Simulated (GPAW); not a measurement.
# Optical response of Ge

Aim: the dielectric function of Ge, and the optical constants that follow from it.

Method: DFT, PBE, plane-wave PAW (GPAW data sets), scalar-relativistic, RPA, optical limit, in GPAW 26.7.0.

### Step 1. The structure

It takes space group Fd-3m (No. 227, cubic). Conventional cell: a = 5.658 Å, b = 5.658 Å, c = 5.658 Å, α = 90.00°, β = 90.00°, γ = 90.00°. Nearest to Ge lie 4 Ge at 2.45 Å.

Coordinates:

```cif
data_structure
_symmetry_space_group_name_H-M 'P 1'
_symmetry_Int_Tables_number 1
_cell_length_a 4.0007
_cell_length_b 4.0007
_cell_length_c 4.0007
_cell_angle_alpha 60.000
_cell_angle_beta 60.000
_cell_angle_gamma 60.000
_cell_volume 45.28
loop_
_atom_site_label
_atom_site_type_symbol
_atom_site_fract_x
_atom_site_fract_y
_atom_site_fract_z
_atom_site_occupancy
Ge1 Ge 0.75000 0.75000 0.75000 1
Ge2 Ge 0.50000 0.50000 0.50000 1
```

### Step 2. Dielectric function, RPA

Transitions between filled and empty bands, summed over the zone, give the optical response, so mesh, band count and broadening shape it.

The induced potential is part of this response.

df.py reads:

```python
from gpaw.response.df import DielectricFunction

df = DielectricFunction('full.gpw', frequencies={'type': 'nonlinear', 'domega0': 0.03, 'omega2': 8},
                        ecut=50,
                        eta=0.15,
                        nbands=27,
                        rate=0.1,
                        txt='df.txt')
for direction in ['x']:
    df.get_dielectric_function(xc='RPA', direction=direction, filename=f'df_{direction}.csv')
```

The run is started by

```sh
$ OMP_NUM_THREADS=1 python df.py
```

Numbers of over 12 decimals in the logs are rounded to 6 here.

What it wrote:

```text
Using integrator: PointIntegrator
NonLinearFrequencyDescriptor(from 0.000 to 45.517 eV, 453 points)
Nonperiodic BCs:  [False False False]
Using integrator: PointIntegrator
NonLinearFrequencyDescriptor(from 0.000 to 45.517 eV, 453 points)
Nonperiodic BCs:  [False False False]
Using integrator: PointIntegrator

Calculating chi0 body with:
    Ground state adapter containing:
    Number of spins: 1
    Number of kpoints: 1331
    Number of irreducible kpoints: 56
    Number of completely occupied states: 1
    Number of partially occupied states: 5

    Linear response parametrization:
    q_c: [0.0, 0.0, 0.0]
    Number of frequency points: 453
    Planewave cutoff: 50.0
    Number of bands: 27
    Number of planewaves: 27
    Broadening (eta): 0.15

Integrating chi0 body.

Symmetries of q_c:
    Direct symmetries (Uq -> q): 24
    Indirect symmetries (TUq -> q): 24
In total 48 allowed symmetries.

56 groups of equivalent kpoints. 95.792637% reduction.

Integral kind: spectral function

Calculating chi0 optical extensions with:
    Ground state adapter containing:
    Number of spins: 1
    Number of kpoints: 1331
    Number of irreducible kpoints: 56
    Number of completely occupied states: 1
    Number of partially occupied states: 5

    Linear response parametrization:
    Number of frequency points: 453
    Planewave cutoff: 50.0
    Number of bands: 27
    Number of planewaves: 27
    Broadening (eta): 0.15
Integrating chi0 head and wings.

Symmetries of q_c:
    Direct symmetries (Uq -> q): 24
    Indirect symmetries (TUq -> q): 24
In total 48 allowed symmetries.

56 groups of equivalent kpoints. 95.792637% reduction.

Integral kind: spectral function wings

Calculating drude chi0 with:
    Number of frequency points:453
    Plasma frequency decay rate: 0.1 eV

    Ground state adapter containing:
    Number of spins: 1
    Number of kpoints: 1331
    Number of irreducible kpoints: 56
    Number of completely occupied states: 1
    Number of partially occupied states: 5

Symmetries of q_c:
    Direct symmetries (Uq -> q): 24
    Indirect symmetries (TUq -> q): 24
In total 48 allowed symmetries.

56 groups of equivalent kpoints. 95.792637% reduction.

Integral kind: intraband
Plasma frequency:
[[0.21+0.j 0.  +0.j 0.  +0.j]
 [0.  +0.j 0.21+0.j 0.  -0.j]
 [0.  +0.j 0.  -0.j 0.21+0.j]]
```

It took 5.3 s on 1 thread of Arm Neoverse V2, shared host; peak memory 0.17 GiB.

Sum at mesh points, not converged in k. The Im ε, E ∥ x by photon energy; read off at these points:

```
photon energy (eV)  Im ε, E ∥ x
             0.500         9.66
             0.750         4.57
             1.000         5.84
             1.250         14.0
             1.500         23.6
             1.591         29.3
             1.750         19.9
             2.000         13.7
             2.250         14.3
             2.500         12.9
             2.750         15.0
             3.000         16.1
             3.250         17.6
             3.500         22.2
             3.750         30.0
             4.000         14.9
             4.250         11.8
             4.500         14.5
             4.700         16.8
             4.750         16.6
             5.000         12.6
             5.250         9.11
             5.500         5.63
             5.750         5.04
             6.000         4.57
             6.250         4.26
             6.500         4.26
             6.750         4.22
             7.000         3.54
             7.250         2.07
             7.500         2.07
             7.750         2.09
             8.000         2.10
             8.250         1.82
             8.500         1.48
             8.750         1.53
             9.000         1.87
             9.250         1.60
             9.500         1.17
             9.750         1.12
            10.000         1.00
            10.250         1.09
            10.500        0.995
            10.750         1.00
            11.000        0.898
            11.250        0.718
            11.500        0.670
            11.750        0.659
            12.000        0.619
            12.250        0.566
            12.500        0.586
            12.750        0.532
            13.000        0.518
            13.250        0.445
            13.500        0.439
            13.750        0.424
```

Values under 1 per cm are given as 1; sum at mesh points, not converged in k. Table of absorption coefficient, E ∥ x by photon energy:

```
photon energy (eV)  absorption coefficient, E ∥ x (1/cm)
             0.492                                 75414
             1.010                                 62624
             1.486                                 3.1e5
             1.985                                 3.6e5
             2.508                                 4.5e5
             3.018                                 6.6e5
             3.510                                 9.7e5
             3.980                                 1.5e6
             4.516                                 1.3e6
             4.981                                 1.7e6
             5.515                                 1.6e6
             6.021                                 1.5e6
             6.494                                 1.5e6
             6.985                                 1.6e6
             7.496                                 1.4e6
             8.026                                 1.4e6
             8.516                                 1.4e6
             9.023                                 1.4e6
             9.483                                 1.4e6
            10.026                                 1.3e6
            10.519                                 1.3e6
            11.029                                 1.3e6
            11.479                                 1.2e6
            12.023                                 1.2e6
            12.504                                 1.1e6
            13.000                                 1.1e6
            13.512                                 9.7e5
```

Sum at mesh points, not converged in k. Table of reflectivity at normal incidence, E ∥ x by photon energy; read off at these points:

photon energy (eV), reflectivity at normal incidence, E ∥ x (%) and a bar from the least value:
```
    0.500       36.2 
    0.750       38.4 ##
    1.000       44.2 #######
    1.250       48.0 ##########
    1.500       53.0 ###############
    1.750       50.0 ############
    2.000       42.2 #####
    2.250       42.7 ######
    2.500       41.0 ####
    2.750       43.8 #######
    3.000       44.8 ########
    3.250       46.3 #########
    3.500       50.8 #############
    3.750       60.2 #####################
    3.936       65.7 ##########################
    4.000       63.9 ########################
    4.250       48.6 ###########
    4.500       49.3 ############
    4.750       57.9 ###################
    5.000       62.6 #######################
    5.250       67.9 ############################
    5.416       69.8 ##############################
    5.500       67.9 ############################
    5.750       64.3 #########################
    6.000       62.1 #######################
    6.250       57.6 ###################
    6.500       57.6 ###################
    6.750       55.7 #################
    7.000       63.9 ########################
    7.210       70.2 ##############################
    7.250       69.7 ##############################
    7.500       62.3 #######################
    7.750       58.5 ####################
    8.000       56.0 #################
    8.250       59.3 ####################
    8.392       60.1 #####################
    8.500       60.0 #####################
    8.750       50.2 ############
    9.000       50.2 ############
    9.250       54.3 ################
    9.500       60.6 ######################
    9.549       60.6 ######################
    9.750       55.4 #################
   10.000       55.7 #################
   10.250       50.2 ############
   10.500       51.5 #############
   10.750       49.8 ############
   11.000       53.3 ###############
   11.250       56.0 #################
   11.500       53.8 ###############
   11.750       51.0 #############
   12.000       51.1 #############
   12.250       49.5 ############
   12.500       47.2 ##########
   12.750       47.4 ##########
   13.000       46.9 #########
   13.250       48.4 ###########
   13.500       44.2 #######
   13.750       45.4 ########
```

Sum at mesh points, not converged in k. Table of Im ε, E ∥ x by photon energy; read off at these points:

```
photon energy (eV)  without local fields  with local fields
             0.500                  9.68               9.66
             0.750                  4.63               4.57
             1.000                  6.01               5.84
             1.250                  14.4               14.0
             1.500                  24.4               23.6
             1.591                  29.8               29.3
             1.750                  19.9               19.9
             2.000                  14.1               13.7
             2.250                  14.8               14.3
             2.500                  13.6               12.9
             2.750                  16.4               15.0
             3.000                  17.8               16.1
             3.250                  20.2               17.6
             3.500                  25.8               22.2
             3.750                  33.1               30.0
             4.000                  15.6               14.9
             4.250                  13.6               11.8
             4.500                  16.9               14.5
             4.654                  18.6               16.6
             4.750                  17.6               16.6
             5.000                  12.9               12.6
             5.250                  8.90               9.11
             5.500                  5.81               5.63
             5.750                  5.41               5.04
             6.000                  4.94               4.57
             6.250                  4.74               4.26
             6.500                  4.51               4.26
             6.750                  4.38               4.22
             7.000                  3.32               3.54
             7.250                  2.06               2.07
             7.500                  2.25               2.07
             7.750                  2.24               2.09
             8.000                  2.32               2.10
             8.250                  1.98               1.82
             8.500                  1.62               1.48
             8.750                  1.82               1.53
             9.000                  1.95               1.87
             9.250                  1.56               1.60
             9.500                  1.11               1.17
             9.750                  1.16               1.12
            10.000                  1.03               1.00
            10.250                  1.16               1.09
            10.500                  1.05              0.995
            10.750                 0.984               1.00
            11.000                 0.802              0.898
            11.250                 0.679              0.718
            11.500                 0.655              0.670
            11.750                 0.642              0.659
            12.000                 0.603              0.619
            12.250                 0.580              0.566
            12.500                 0.534              0.586
            12.750                 0.504              0.532
            13.000                 0.441              0.518
            13.250                 0.373              0.445
            13.500                 0.412              0.439
            13.750                 0.364              0.424
```

Sum at mesh points, not converged in k. Table of loss function −Im 1/ε at q → 0, E ∥ x by energy loss; read off at these points:

```
energy loss (eV)  loss function −Im 1/ε at q → 0, E ∥ x
             0.5                                 0.0554
             1.0                                0.00988
             1.5                                 0.0196
             2.0                                 0.0444
             2.5                                 0.0471
             3.0                                 0.0480
             3.5                                 0.0380
             4.0                                 0.0488
             4.5                                 0.0691
             5.0                                 0.0557
             5.5                                 0.0660
             6.0                                 0.0950
             6.5                                  0.118
             7.0                                  0.100
             7.5                                  0.144
             8.0                                  0.190
             8.5                                  0.198
             9.0                                  0.256
             9.5                                  0.225
            10.0                                  0.320
            10.5                                  0.388
            11.0                                  0.390
            11.5                                  0.494
            12.0                                  0.607
            12.5                                  0.769
            13.0                                  0.893
            13.5                                   1.22
```

At chosen wavelengths:

```
wavelength (nm)     n      k  R (%)     1/α
           1550  4.33  0.510   39.5  242 nm
           1064  5.24  1.095   47.8   77 nm
            800  5.33  2.592   54.4   25 nm
            532  3.63  1.891   42.0   22 nm
            450  3.95  1.912   43.9   19 nm
            405  3.67  2.091   43.9   15 nm
            308  1.96  3.504   62.8  7.0 nm
```

A polished face would reflect 42 % of daylight and look light grey (CIE x = 0.312, y = 0.325 under D65).

### Step 3. Outcome

**Reading.** At this level (PBE, RPA) Ge is a metal. The mesh is too coarse to trust the carriers' weight, the reflectivity or the colour to better than tens of per cent. A polished face would reflect 42 % of daylight and look light grey (CIE x = 0.312, y = 0.325 under D65). The carriers' damping of 0.1 eV is typed, not computed; it shapes the response at the lowest energies. GPAW's carrier term has the form −ωp²/(ω + i·rate)², which damps like twice the rate and fails at low energy, so the curves leave the lowest energies out. The sum runs over mesh points 0.17 Å⁻¹ apart with no interpolation, so peaks are partly noise of the mesh, and the Drude plasma energy, a sum over the Fermi surface, isn't converged. Besides steps told in other documents, this task had 5 steps that the program refused or didn't finish; those not told in a step above aren't shown.

[Machine, clock and banner lines and Python warnings are left out of the logs.]

[Logs are printed without paths, hosts, clocks, repeated set-up lines and the standing remarks that a program may print on its own settings, such as how far it seeks lower states.]

[Hosts, paths, dates, database ids (printed as entryN), source tags and the programs' standing remarks are cut or masked in the printed files.]
